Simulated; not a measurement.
# Amorphous Hg20Zn15S35 (70 atoms) in motion

Aim: follow amorphous Hg20Zn15S35 (70 atoms) for a short time with forces from DFT, then look at structure and electrons in the last frame.

Program: an electronic-structure code. Level of theory: Kohn-Sham DFT, PBE, PAW (set soft_2, large core), plane waves. Results are calculated unless marked as measured.

### Step 1. Set-up

The cell holds 70 atoms: 20 Hg, 15 Zn and 35 S. Cell: a = 11.824 Å, b = 11.824 Å, c = 11.824 Å, α = 90.0°, β = 90.0°, γ = 90.0°. 70 atoms (20 Hg, 15 Zn, 35 S) placed at random at 6.14 g/cm³, melted at 2500 K for 10 ps at fixed volume with the Stillinger-Weber II-VI potential (Zhou et al., Phys. Rev. B 88, 085309 (2013)). Quenched from 2500 K to 700 K at 500 K/ps and fixed volume, held 5 ps, then minimised at fixed cell.

Limits known from the start: The quench rate of 500 K/ps is many orders above laboratory rates, so the cell is likely richer in defects and strain than a real sample. The starting topology of bonds comes from the classical model. Sampling is at Γ alone, for a cell whose shortest periodic width is 12 Å. The levels lack spin–orbit coupling, which is large for the heavy elements here.

### Step 2. Single point at the start

The forces at the start show how far the geometry lies from a minimum of this functional.

File input.yaml:

```yaml
crystal:
  lattice:
    - [11.8242, 0.0, 0.0]
    - [0.0, 11.8242, 0.0]
    - [0.0, 0.0, 11.8242]
  atoms:
    - { symbol: Hg, position: [0.75316, 0.33044, 0.20276] }
    - { symbol: Hg, position: [0.22911, 0.71636, 0.24557] }
    - { symbol: Hg, position: [0.01869, 0.10169, 0.71309] }
    - { symbol: Hg, position: [0.08359, 0.04575, 0.43136] }
    - { symbol: Hg, position: [0.24633, 0.48935, 0.88728] }
    - { symbol: Hg, position: [0.40192, 0.74785, 0.01775] }
    - { symbol: Hg, position: [0.28691, 0.01882, 0.90436] }
    - { symbol: Hg, position: [0.24924, 0.85692, 0.68163] }
    - { symbol: Hg, position: [0.52009, 0.58628, 0.82743] }
    - { symbol: Hg, position: [0.26278, 0.30358, 0.09966] }
    - { symbol: Hg, position: [0.78217, 0.86421, 0.48317] }
    - { symbol: Hg, position: [0.39779, 0.58574, 0.51966] }
    - { symbol: Hg, position: [0.55302, 0.03455, 0.88496] }
    - { symbol: Hg, position: [0.274, 0.04278, 0.21516] }
    - { symbol: Hg, position: [0.51572, 0.39335, 0.06399] }
    - { symbol: Hg, position: [0.53294, 0.84455, 0.67939] }
    - { symbol: Hg, position: [0.5193, 0.8269, 0.34583] }
    - { symbol: Hg, position: [0.66766, 0.12622, 0.4708] }
    - { symbol: Hg, position: [0.53474, 0.31179, 0.69504] }
    - { symbol: Hg, position: [0.83103, 0.93479, 0.86171] }
    - { symbol: Zn, position: [0.68783, 0.52848, 0.42123] }
    - { symbol: Zn, position: [0.06632, 0.80762, 0.96434] }
    - { symbol: Zn, position: [0.43829, 0.29213, 0.38133] }
    - { symbol: Zn, position: [0.00283, 0.54993, 0.70191] }
    - { symbol: Zn, position: [0.21391, 0.3414, 0.62876] }
    - { symbol: Zn, position: [0.69094, 0.68774, 0.14646] }
    - { symbol: Zn, position: [0.74848, 0.6422, 0.65238] }
    - { symbol: Zn, position: [0.16803, 0.40638, 0.32962] }
    - { symbol: Zn, position: [0.9228, 0.42374, 0.47951] }
    - { symbol: Zn, position: [0.00903, 0.14774, 0.08635] }
    - { symbol: Zn, position: [0.84215, 0.30949, 0.8164] }
    - { symbol: Zn, position: [0.72373, 0.99208, 0.12318] }
    - { symbol: Zn, position: [0.96173, 0.50208, 0.03865] }
    - { symbol: Zn, position: [0.02179, 0.71378, 0.44141] }
    - { symbol: Zn, position: [0.34915, 0.04362, 0.55827] }
    - { symbol: S, position: [0.06287, 0.32748, 0.77667] }
    - { symbol: S, position: [0.80672, 0.81598, 0.26591] }
    - { symbol: S, position: [0.59414, 0.69318, 0.51172] }
    - { symbol: S, position: [0.44666, 0.197, 0.19962] }
    - { symbol: S, position: [0.06031, 0.6048, 0.89408] }
    - { symbol: S, position: [0.60618, 0.01839, 0.29312] }
    - { symbol: S, position: [0.93811, 0.95301, 0.06988] }
    - { symbol: S, position: [0.09939, 0.20798, 0.26901] }
    - { symbol: S, position: [0.06255, 0.87117, 0.29788] }
    - { symbol: S, position: [0.88747, 0.57883, 0.35008] }
    - { symbol: S, position: [0.36988, 0.45704, 0.69653] }
    - { symbol: S, position: [0.36766, 0.47199, 0.33488] }
    - { symbol: S, position: [0.23143, 0.87662, 0.0654] }
    - { symbol: S, position: [0.33132, 0.92536, 0.39235] }
    - { symbol: S, position: [0.77852, 0.58932, 0.99139] }
    - { symbol: S, position: [0.61255, 0.51597, 0.23101] }
    - { symbol: S, position: [0.81679, 0.44786, 0.65125] }
    - { symbol: S, position: [0.2743, 0.21468, 0.47943] }
    - { symbol: S, position: [0.65349, 0.17072, 0.03453] }
    - { symbol: S, position: [0.89153, 0.30642, 0.02345] }
    - { symbol: S, position: [0.87951, 0.0617, 0.53632] }
    - { symbol: S, position: [0.61431, 0.342, 0.48756] }
    - { symbol: S, position: [0.34417, 0.54429, 0.08358] }
    - { symbol: S, position: [0.64628, 0.39739, 0.87758] }
    - { symbol: S, position: [0.09191, 0.54149, 0.19713] }
    - { symbol: S, position: [0.22522, 0.72252, 0.50477] }
    - { symbol: S, position: [0.11816, 0.48002, 0.51964] }
    - { symbol: S, position: [0.93239, 0.73394, 0.62046] }
    - { symbol: S, position: [0.04957, 0.88728, 0.77596] }
    - { symbol: S, position: [0.60126, 0.8428, 0.03917] }
    - { symbol: S, position: [0.87156, 0.26265, 0.37507] }
    - { symbol: S, position: [0.1594, 0.18456, 0.95667] }
    - { symbol: S, position: [0.76714, 0.12435, 0.77227] }
    - { symbol: S, position: [0.69776, 0.76028, 0.81527] }
    - { symbol: S, position: [0.53587, 0.07792, 0.6454] }
kpoints:
  mp_grid: { grid: [1, 1, 1] }
hamiltonian:
  xc: pbe
  pseudopotentials: { kind: paw, core: large }
scf:
  occupations: { method: gaussian, width: 0.025 }
output:
  forces: true
```

The run is started by

```console
$ dft run input.yaml --threads 4 --pin off --max-ram 8192MiB --backend cpu --events-out ev --progress --plain --runs-dir out
```

Numbers of over 12 decimals in the logs are rounded to 6 here.

The program printed:

```text
Engine: dft, x86_64-unknown-linux-gnu
Pseudopotentials: kind: paw
Pseudopotential: Hg, paw, valence charge 12, recommended cutoff 420 eV (normal), Hg.paw#standard-large-core
Pseudopotential: Zn, paw, valence charge 12, recommended cutoff 420 eV (normal), Zn.paw
Pseudopotential: S, paw, valence charge 6, recommended cutoff 420 eV (normal), S.paw
[... 5 lines on functional and potentials left out ...]
Crystal: 70 atoms, lattice volume = 1653.162 Å³
Basis set: ecut = 420 eV, 32423 PW (Γ), exchange–correlation on 160×160×160 points (8 copies of the dense FFT grid, shifted against one another)
Bands: 385, of which v1, the nominal top of the filled ones, is band 315 counted from 1 (314 counted from 0)
Symmetry: 1 space group operations
Space group: P1 (ITA 1), of the structure as read, at distance tolerance 1.2e-4 Å
k-points: 1
[... 7 lines on functional and potentials left out ...]
Initial density: superposition of atomic densities (chi_scale 0.1, normalization cell, long waves kept (reshape's long-wave potential 0.35 eV rms))
Initial wavefunctions: pseudopotential atomic-orbital guess
Functional: x = pbe(κ = 0.804, μ = 0.219515), c = pbe(β = 0.066725)
SCF iter   1: F=—  HF=-301544.872042 eV  |F-HF|=—  |Δ(HF+E_count)|=         —  Δρ=3.69e-2  dr2=5.65e1  ethr=3.10e-3  ⟨swp⟩=6.0  Hψ=1410  notcnv=0  defer=15
preconditioner: auto → Resta (q_TF=auto, 2.323 Å⁻¹)  ε∞=7.1  [insulator: Δε(μ)=0.108 eV  Ē_g=9.305 eV  σ=0.025 eV  W_gap=1.00  n_scr=364 (ndim 8)  ℏωp=22.9 eV  f_vac=0.030  D(μ)=0.85/eV (n_scr^D=0)  ε∞_Penn≈7.1]
SCF iter   2: F=—  HF=-301537.038328 eV  |F-HF|=—  |Δ(HF+E_count)|=    7.83e0  Δρ=1.92e-2  dr2=1.64e1  ethr=3.10e-3  ⟨swp⟩=2.0  Hψ=729  notcnv=0  defer=64
preconditioner: auto → LDOS  [insulator: Δε(μ)=0.061 eV  Ē_g=9.128 eV  σ=0.025 eV  W_gap=0.91  n_scr=364 (ndim 8)  ℏωp=22.9 eV  f_vac=0.030  D(μ)=20.71/eV (n_scr^D=92)  ε∞_Penn≈7.3  β→1.0]
SCF iter   3: F=—  HF=-301535.106312 eV  |F-HF|=—  |Δ(HF+E_count)|=    1.93e0  Δρ=1.00e-2  dr2=3.97e0  ethr=2.61e-3  ⟨swp⟩=2.0  Hψ=689  notcnv=0  defer=44
automatic band count: iteration 3 solves 365 bands in place of 385: the levels show a gap, and the empty bands left out lie too high to hold charge; the band table lists the bands solved (type scf.n_extra_bands for more)
SCF iter   4: F=—  HF=-301534.655422 eV  |F-HF|=—  |Δ(HF+E_count)|=   4.51e-1  Δρ=2.85e-3  dr2=2.11e-1  ethr=6.30e-4  ⟨swp⟩=2.0  Hψ=585  notcnv=0  defer=44
SCF iter   5: F=—  HF=-301534.633682 eV  |F-HF|=—  |Δ(HF+E_count)|=   2.17e-2  Δρ=1.18e-3  dr2=4.65e-2  ethr=3.35e-5  ⟨swp⟩=5.0  Hψ=1029  notcnv=0  defer=65
automatic band count: iteration 5 solves 385 bands in place of 365: the levels no longer show a gap clear of their residuals, so the SCF keeps every band
SCF iter   6: F=—  HF=-301534.634112 eV  |F-HF|=—  |Δ(HF+E_count)|=   4.30e-4  Δρ=9.14e-4  dr2=1.98e-2  ethr=7.38e-6  ⟨swp⟩=2.0  Hψ=718  notcnv=0  defer=65
SCF iter   7: F=—  HF=-301534.631511 eV  |F-HF|=—  |Δ(HF+E_count)|=   2.60e-3  Δρ=4.50e-4  dr2=8.72e-3  ethr=3.15e-6  ⟨swp⟩=2.0  Hψ=594  notcnv=0  defer=65
SCF iter   8: F=—  HF=-301534.631043 eV  |F-HF|=—  |Δ(HF+E_count)|=   4.68e-4  Δρ=3.51e-4  dr2=4.76e-3  ethr=1.38e-6  ⟨swp⟩=2.0  Hψ=322  notcnv=0  defer=65
SCF iter   9: F=—  HF=-301534.630701 eV  |F-HF|=—  |Δ(HF+E_count)|=   3.43e-4  Δρ=2.60e-4  dr2=2.59e-3  ethr=7.56e-7  ⟨swp⟩=2.0  Hψ=579  notcnv=0  defer=65
SCF iter  10: F=—  HF=-301534.630517 eV  |F-HF|=—  |Δ(HF+E_count)|=   1.84e-4  Δρ=1.92e-4  dr2=1.44e-3  ethr=4.11e-7  ⟨swp⟩=2.0  Hψ=556  notcnv=0  defer=65
[...]
SCF iter  13: F=—  HF=-301534.630320 eV  |F-HF|=—  |Δ(HF+E_count)|=   3.47e-5  Δρ=6.50e-5  dr2=1.73e-4  ethr=6.15e-8  ⟨swp⟩=2.0  Hψ=584  notcnv=0  defer=65
SCF iter  14: F=—  HF=-301534.630290 eV  |F-HF|=—  |Δ(HF+E_count)|=   2.98e-5  Δρ=3.78e-5  dr2=5.68e-5  ethr=2.74e-8  ⟨swp⟩=2.0  Hψ=579  notcnv=0  defer=65
SCF iter  15: F=—  HF=-301534.630174 eV  |F-HF|=—  |Δ(HF+E_count)|=   1.16e-4  Δρ=2.35e-5  dr2=2.09e-5  ethr=9.02e-9  ⟨swp⟩=2.0  Hψ=596  notcnv=0  defer=65
SCF iter  16: F=—  HF=-301534.630173 eV  |F-HF|=—  |Δ(HF+E_count)|=   1.47e-6  Δρ=1.64e-5  dr2=1.02e-5  ethr=3.32e-9  ⟨swp⟩=2.0  Hψ=591  notcnv=0  defer=65
SCF iter  17: F=—  HF=-301534.630172 eV  |F-HF|=—  |Δ(HF+E_count)|=   6.43e-7  Δρ=1.25e-5  dr2=5.54e-6  ethr=1.62e-9  ⟨swp⟩=2.0  Hψ=596  notcnv=0  defer=65
SCF iter  18: F=—  HF=-301534.630172 eV  |F-HF|=—  |Δ(HF+E_count)|=   4.83e-7  Δρ=8.20e-6  dr2=2.63e-6  ethr=8.80e-10  ⟨swp⟩=2.0  Hψ=579  notcnv=0  defer=65
SCF iter  19: F=—  HF=-301534.630171 eV  |F-HF|=—  |Δ(HF+E_count)|=   2.42e-7  Δρ=5.33e-6  dr2=1.12e-6  ethr=4.17e-10  ⟨swp⟩=2.0  Hψ=579  notcnv=0  defer=65
SCF iter  20: F=—  HF=-301534.630171 eV  |F-HF|=—  |Δ(HF+E_count)|=   1.10e-7  Δρ=3.53e-6  dr2=5.06e-7  ethr=1.79e-10  ⟨swp⟩=2.0  Hψ=582  notcnv=0  defer=65
SCF iter  21: F=—  HF=-301534.630171 eV  |F-HF|=—  |Δ(HF+E_count)|=   2.01e-8  Δρ=2.23e-6  dr2=2.11e-7  ethr=8.03e-11  ⟨swp⟩=2.0  Hψ=566  notcnv=0  defer=65
SCF iter  22: F=-301534.630171 eV  HF=-301534.630171 eV  |F-HF|=8.54e-8  |Δ(HF+E_count)|=   1.32e-8  Δρ=1.46e-6  dr2=9.50e-8  ethr=1.59e-11  ⟨swp⟩=3.0  Hψ=1007  notcnv=0
SCF 1 converged in 22 iterations: F = -301534.630171 eV  dr2 = 9.50e-8
  greatest PAW one-centre occupation: 0.986 electrons in one spin orbital (limit 2), on the Zn atom at site 21 (counted from 0), in its partial waves of l = 2
SCF converged after 22 iterations
Free energy (F): -301534.630171 eV
Harris-Foulkes:  -301534.630171 eV  (|F-HF|=8.54e-8)
Internal energy: -301534.606251 eV  (E = F + TS)
E sigma→0 (E₀):  -301534.618211 eV
Entropy (-TS):   -0.023920 eV (-0.342 meV/atom)
Fermi energy:    6.207902 eV
--- Per-component energies (eV) ---
  E_band       = 291.139009
  E_kinetic    = 12652.379447
  E_local      = -51385.848224  (includes V_loc(G=0)·N_el)
  E_nonlocal   = 14821.748635
  E_hartree    = 20151.747066
  E_xc         = -11276.486324
  E_vxc        = -6634.823681  (∫ρ·V_xc dr)
  E_paw        = -245328.482593  (= ΣΔE_a)
  E_vpaw       = -9465.791679  (= ΣTr[D̂ρ^β])
  E_aug_tail   = -0.011381  (compensation charges beyond the density's cutoff)
  E_ewald      = -41169.652877
  E_smearing   = -0.023920  (= −TS)
  E_closure    = 0.000000  (closes the sum)
  Σ components = -301534.630171   (vs F -301534.630171, Δ=0.00e0)
--- Forces (eV/Å), atoms counted from 1 ---
  atom   1  Hg     0.36439423     0.21280399    -0.00145369
  atom   2  Hg    -0.72284078    -0.04789424     0.16378110
  atom   3  Hg    -0.15720562     0.24389087     0.21008639
  atom   4  Hg    -0.35399416    -0.18116400    -0.27887731
  atom   5  Hg    -0.00298031     0.31691304     0.03197587
  atom   6  Hg     0.69628910    -0.06059731    -0.02865449
  atom   7  Hg     0.71769469     0.07129609    -0.60203623
  atom   8  Hg     0.35684412     0.07892416    -0.01925567
  atom   9  Hg     0.40700203     0.29372298     0.41395068
  atom  10  Hg     0.35094983    -0.13988771     0.20232387
  atom  11  Hg     0.69597820     0.12509733    -0.37309823
  atom  12  Hg    -0.34318440    -0.09402572    -0.27984285
  atom  13  Hg    -0.40515239     0.30100185     0.24669392
  atom  14  Hg     0.28522356     0.42236707     0.24740739
[...]
atom  69  S     -0.25595333    -0.65792043    -0.76066027
  atom  70  S     -0.96442166    -0.05020377    -0.10352407
  max |Σ_I F_I| component: 3.25e-5 eV/Å
```

Elapsed: 24 s, on 4 threads of Intel Xeon Platinum 8259CL at 2.50GHz (Skylake/Cascade Lake), shared host; peak memory 2.2 GiB; 92 s of CPU time.

The column dr2 measures how far the density is from self-consistency, as an energy; F and HF (Harris–Foulkes) agree once it is small.

The program notes that potentials were chosen by core size.

The run gave:

| Item | Value |
| --- | --- |
| free energy | -301534.6302 eV |
| free energy per atom | -4307.6376 eV/atom |
| SCF cycles | 22 |
| r.m.s. force component | 0.3811 eV/Å |
| longest force | 1.383 eV/Å |
| Fermi energy | 6.208 eV |

The r.m.s. force component of 0.38 eV/Å sets the starting point.

Length of the force by element:

```
element  coordination  atoms  mean length of the force (eV/Å)  spread  least   most
     Hg           all     20                            0.525   0.189  0.232  0.940
      S           all     35                            0.702   0.292  0.253   1.38
     Zn           all     15                             0.46   0.236  0.106   1.04
```

(Part 1 of 3 ends here.)

[Logs are printed without paths, hosts, clocks, repeated set-up lines and the standing remarks that a program may print on its own settings, such as how far it seeks lower states.]

[Hosts, paths, dates, database ids (printed as entryN), source tags and the programs' standing remarks are cut or masked in the printed files.]
